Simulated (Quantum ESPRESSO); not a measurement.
## H (Cmce): zone-centre phonons

Which modes does H (Cmce) have at the zone centre?

Method: DFT LDA, scalar-relativistic, plane waves, JTH PAW pseudopotentials, in Quantum ESPRESSO 7.5.

## 1. The starting structure

Symmetry: Cmce, No. 64, orthorhombic system. The conventional cell has a = 5.247 Å, b = 5.134 Å, c = 4.142 Å, α = 90.00°, β = 90.00°, γ = 90.00°. Nearest to H lie 1 H at 0.74 Å.

## 2. A first look

Before anything dear is run, a loose run with smearing shows whether this is a metal and how far the cell is from rest.

Contents of probe.in:

```
&control
   calculation = 'scf'
   prefix = 'x'
   outdir = './tmp'
   pseudo_dir = './pseudo'
   tprnfor = .true.
   tstress = .true.
   verbosity = 'high'
/
&system
   ibrav = 0
   nat = 4
   ntyp = 1
   ecutwfc = 40.0
   ecutrho = 200.0
   occupations = 'smearing'
   smearing = 'gaussian'
   degauss = 0.01
/
&electrons
   conv_thr = 1.0d-07
   mixing_beta = 0.7
   electron_maxstep = 100
/
ATOMIC_SPECIES
 H       1.0080  H.upf
CELL_PARAMETERS angstrom
     2.623481380   -2.566904820    0.000000000
     2.623481380    2.566904820    0.000000000
     0.000000000    0.000000000    4.141818000
ATOMIC_POSITIONS crystal
 H      0.953295630   0.046704370   0.068508890
 H      0.453295630   0.546704370   0.431491110
 H      0.546704370   0.453295630   0.568508890
 H      0.046704370   0.953295630   0.931491110
K_POINTS automatic
 6 6 4 0 0 0
```

Command:

```console
$ OMP_NUM_THREADS=1 mpirun -n 4 pw.x -nk 4 -in probe.in > probe.out
```

What it wrote:

```text
[banners, grids, parts of the stress and lines that vanish by symmetry left out]
Program PWSCF v.7.5
     file H.upf: wavefunction(s)  1S 0S 0P renormalized
     Message from routine setup:
[...]
kinetic-energy cutoff     =      40.0000  Ry
     charge density cutoff     =     200.0000  Ry
     scf convergence threshold =      1.0E-07
[...]
Exchange-correlation= SLA PW NOGX NOGC
                           (   1   4   0   0   0   0   0)
[...]
8 Sym. Ops., with inversion, found ( 4 have fractional translation)
[...]
(     0          1          0      )
                  (     0          0          1      )
[...]
( -0.0000000  1.0000000  0.0000000 )
                  (  0.0000000  0.0000000  1.0000000 )
[...]
(     0         -1          0      )       ( -0.5000000 )
[...]
(     0          0          1      )
[...]
(  0.0000000  1.0000000  0.0000000 )
                  (  0.0000000  0.0000000  1.0000000 )
[...]
number of k points=    39  Gaussian smearing, width (Ry)=  0.0100
[...]
End of self-consistent calculation
[...]
the Fermi energy is    -1.5789 ev
!    total energy              =      -4.55710677 Ry
[...]
convergence has been achieved in   5 iterations
[...]
atom    1 type  1   force =     0.00000000    0.02336927    0.02764520
     atom    2 type  1   force =    -0.00000000    0.02336927   -0.02764520
     atom    3 type  1   force =     0.00000000   -0.02336927    0.02764520
     atom    4 type  1   force =     0.00000000   -0.02336927   -0.02764520
[...]
Total force =     0.072398     Total SCF correction =     0.000004
[...]
total   stress  (Ry/bohr**3)                   (kbar)     P=        5.09
[...]
XML data file, charge density, pseudopotentials, collected wavefunctions

   JOB DONE.
```

It took 1.8 s on 4 MPI ranks of AMD EPYC 9R45, shared host.

Numbers from this step:

```
volume per atom   : 13.95 Å³
pressure          : 0.5083 GPa
gap on the k-mesh : 8.692 eV
```

A gap of 8.7 eV opens on this mesh, so the crystal is taken as an insulator; the start stands at 0.51 GPa.

## 3. Relaxing the cell and atoms

The harmonic expansion starts where the forces on the atoms vanish, and stress shifts the frequencies, so cell and atoms are relaxed with tight thresholds.

Contents of relax.in:

```
&control
   calculation = 'vc-relax'
   prefix = 'x'
   outdir = './tmp'
   pseudo_dir = './pseudo'
   tprnfor = .true.
   tstress = .true.
   forc_conv_thr = 2.0d-05
   etot_conv_thr = 1.0d-07
   nstep = 40
/
&system
   ibrav = 0
   nat = 4
   ntyp = 1
   ecutwfc = 40.0
   ecutrho = 200.0
   occupations = 'fixed'
   nbnd = 4
/
&electrons
   conv_thr = 1.0d-11
   mixing_beta = 0.7
   electron_maxstep = 100
/
&ions
/
&cell
   press_conv_thr = 0.1
/
ATOMIC_SPECIES
 H       1.0080  H.upf
CELL_PARAMETERS angstrom
     2.623481380   -2.566904820    0.000000000
     2.623481380    2.566904820    0.000000000
     0.000000000    0.000000000    4.141818000
ATOMIC_POSITIONS crystal
 H      0.953295630   0.046704370   0.068508890
 H      0.453295630   0.546704370   0.431491110
 H      0.546704370   0.453295630   0.568508890
 H      0.046704370   0.953295630   0.931491110
K_POINTS automatic
 6 6 6 0 0 0
```

Command:

```console
$ OMP_NUM_THREADS=1 mpirun -n 4 pw.x -nk 4 -in relax.in > relax.out
```

What it wrote:

```text
[banners, grids, parts of the stress and lines that vanish by symmetry left out]
[banner, memory and clock lines left out]
Program PWSCF v.7.5

[...]
kinetic-energy cutoff     =      40.0000  Ry
     charge density cutoff     =     200.0000  Ry
     scf convergence threshold =      1.0E-11
[...]
energy convergence thresh.=      1.0E-07
     force convergence thresh. =      2.0E-05
     press convergence thresh. =      1.0E-01
     Exchange-correlation= SLA PW NOGX NOGC
                           (   1   4   0   0   0   0   0)
[...]
8 Sym. Ops., with inversion, found ( 4 have fractional translation)
[...]
number of k points=    52
[...]
End of self-consistent calculation
[...]
highest occupied, lowest unoccupied level (ev):    -8.2748    0.4171
!    total energy              =      -4.55710174 Ry
[...]
convergence has been achieved in   7 iterations
[...]
atom    1 type  1   force =     0.00000000    0.02337547    0.02765457
     atom    2 type  1   force =     0.00000000    0.02337547   -0.02765457
     atom    3 type  1   force =    -0.00000000   -0.02337547    0.02765457
     atom    4 type  1   force =     0.00000000   -0.02337547   -0.02765457
     Total force =     0.072421     Total SCF correction =     0.000000
[...]
total   stress  (Ry/bohr**3)                   (kbar)     P=        5.07
[...]
number of bfgs steps    =   0
[...]
CELL_PARAMETERS (angstrom)
[...]
ATOMIC_POSITIONS (crystal)
H                0.9508861591        0.0491138409        0.0720421619
H                0.4508861591        0.5491138409        0.4279578381
H                0.5491138409        0.4508861591        0.5720421619
H                0.0491138409        0.9508861591        0.9279578381
[...]
New effective cutoffs (rho, wfc):  199.36   40.09
[...]
End of self-consistent calculation
[...]
highest occupied, lowest unoccupied level (ev):    -8.0273    0.2771
!    total energy              =      -4.55850365 Ry
[...]
convergence has been achieved in   6 iterations
[...]
atom    1 type  1   force =     0.00000000   -0.00951028   -0.01128361
     atom    2 type  1   force =     0.00000000   -0.00951028    0.01128361
     atom    3 type  1   force =    -0.00000000    0.00951028   -0.01128361
     atom    4 type  1   force =     0.00000000    0.00951028    0.01128361
     Total force =     0.029514     Total SCF correction =     0.000001
[...]
convergence has been achieved in   4 iterations
[...]
atom    1 type  1   force =    -0.00000000   -0.00055268   -0.00077726
[...]
Total force =     0.001907     Total SCF correction =     0.000000
[...]
total   stress  (Ry/bohr**3)                   (kbar)     P=       -1.20
[...]
number of bfgs steps    =  35
[...]
highest occupied, lowest unoccupied level (ev):    -6.2905    1.1581
!    total energy              =      -4.56767345 Ry
[...]
convergence has been achieved in   4 iterations
[...]
Total force =     0.000467     Total SCF correction =     0.000000
[...]
total   stress  (Ry/bohr**3)                   (kbar)     P=       -0.37
[...]
number of bfgs steps    =  36
[...]
highest occupied, lowest unoccupied level (ev):    -6.2647    1.1632
!    total energy              =      -4.56767556 Ry
[...]
convergence has been achieved in   4 iterations
[...]
Total force =     0.000283     Total SCF correction =     0.000000
[...]
total   stress  (Ry/bohr**3)                   (kbar)     P=       -0.12
[...]
number of bfgs steps    =  37
[...]
End of self-consistent calculation
[...]
highest occupied, lowest unoccupied level (ev):    -6.2621    1.1669
!    total energy              =      -4.56767579 Ry
[...]
convergence has been achieved in   4 iterations
[...]
Total force =     0.000816     Total SCF correction =     0.000000
[...]
total   stress  (Ry/bohr**3)                   (kbar)     P=        0.32
[...]
number of bfgs steps    =  38
[...]
CELL_PARAMETERS (angstrom)
[...]
ATOMIC_POSITIONS (crystal)
[...]
New effective cutoffs (rho, wfc):  345.91   69.76
[...]
End of self-consistent calculation
[...]
highest occupied, lowest unoccupied level (ev):    -6.2613    1.1665
!    total energy              =      -4.56767616 Ry
[...]
convergence has been achieved in   4 iterations
[...]
atom    3 type  1   force =    -0.00000000   -0.00020500    0.00013888
     atom    4 type  1   force =    -0.00000000   -0.00020500   -0.00013888
     Total force =     0.000495     Total SCF correction =     0.000000
[...]
total   stress  (Ry/bohr**3)                   (kbar)     P=        0.21
[...]
number of bfgs steps    =  39
[...]
End of BFGS Geometry Optimization
[...]
CELL_PARAMETERS (angstrom)
[...]
ATOMIC_POSITIONS (crystal)
[...]
H                0.5686385941        0.4313614059        0.5716076694
H                0.0686385941        0.9313614059        0.9283923306
[...]
New effective cutoffs (rho, wfc):  345.86   69.75

     XML data file, charge density, pseudopotentials, collected wavefunctions
```

Run time: 14 s. Hardware: 4 MPI ranks.

The run stopped without converging: the relaxation ran out of steps.

## 4. Summary of results

| Property | Result |
| --- | --- |
| last step | not converged: the relaxation ran out of steps |

The chain ended before any phonons were found, so nothing is said of the vibrations.

[Host names and launcher messages were left out of these logs when they were recorded.]

[Logs are printed without paths, hosts, clocks, repeated set-up lines and the standing remarks that a program may print on its own settings, such as how far it seeks lower states.]

[Hosts, paths, dates, database ids (printed as entryN), source tags and the programs' standing remarks are cut or masked in the printed files.]
